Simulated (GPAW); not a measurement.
GaAs (F-43m), treated twice.

```
Ga As
1.0
     0.00000    2.82685    2.82685
     2.82685    0.00000    2.82685
     2.82685    2.82685    0.00000
Ga As
1 1
Direct
  0.00000 0.00000 0.00000
  0.25000 0.25000 0.25000
```

The cell and positions come from the Crystallography Open Database and are kept as given unless a step says otherwise.

The first (GPAW, G0W0 on PBE, PAW, 4×4×4 mesh, 143 bands, screening to 125 eV, Godby-Needs plasmon pole) moved the gap on the mesh from 0.59 eV to 1.76 eV.

Q: What gap does the second give (GPAW, G0W0 on PBE, PAW, 4×4×4 mesh, 143 bands, screening to 125 eV, full frequency, Hilbert transform)?

1.77 eV, that is +0.003 eV from the first. These two treatments agree here; that need not hold for other pole counts or grids.

These stock PAW sets were not made for GW; the filled d or f shell of As and Ga lies in the frozen core, which bears on start and correction.

In the G0W0 run levels were corrected at 1 k point alone, so a gap called «on the mesh» is the least over those, and an edge elsewhere would be missed.

Measured cost of this study's runs, whether or not they are used above (GPAW, PBE, GaAs, 2 atoms, k-mesh 4×4×4, cutoff 450 eV), all on 4 MPI ranks of Arm Neoverse V2, shared host:

| run | bands | screening cutoff | frequencies | wall time |
| --- | --- | --- | --- | --- |
| states at fixed density | 153 | – | – | 3.9 s |
| G0W0 | 143 | 125 eV | plasmon pole | 13 s |
| G0W0 | 143 | 125 eV | full frequency | 35 s |

Each time is that of one step. Some steps read the files of earlier runs, which need not all be listed here.

[Paths, hosts, dates, memory and timing lines, banners, echoed tables and standing remarks are left out of the program output.]

[Logs are printed without paths, hosts, clocks, repeated set-up lines and the standing remarks that a program may print on its own settings, such as how far it seeks lower states.]

[Runs of the session that timed out or met a known fault of the program may be left out.]

[Hosts, paths, dates, database ids (printed as entryN), source tags and the programs' standing remarks are cut or masked in the printed files.]
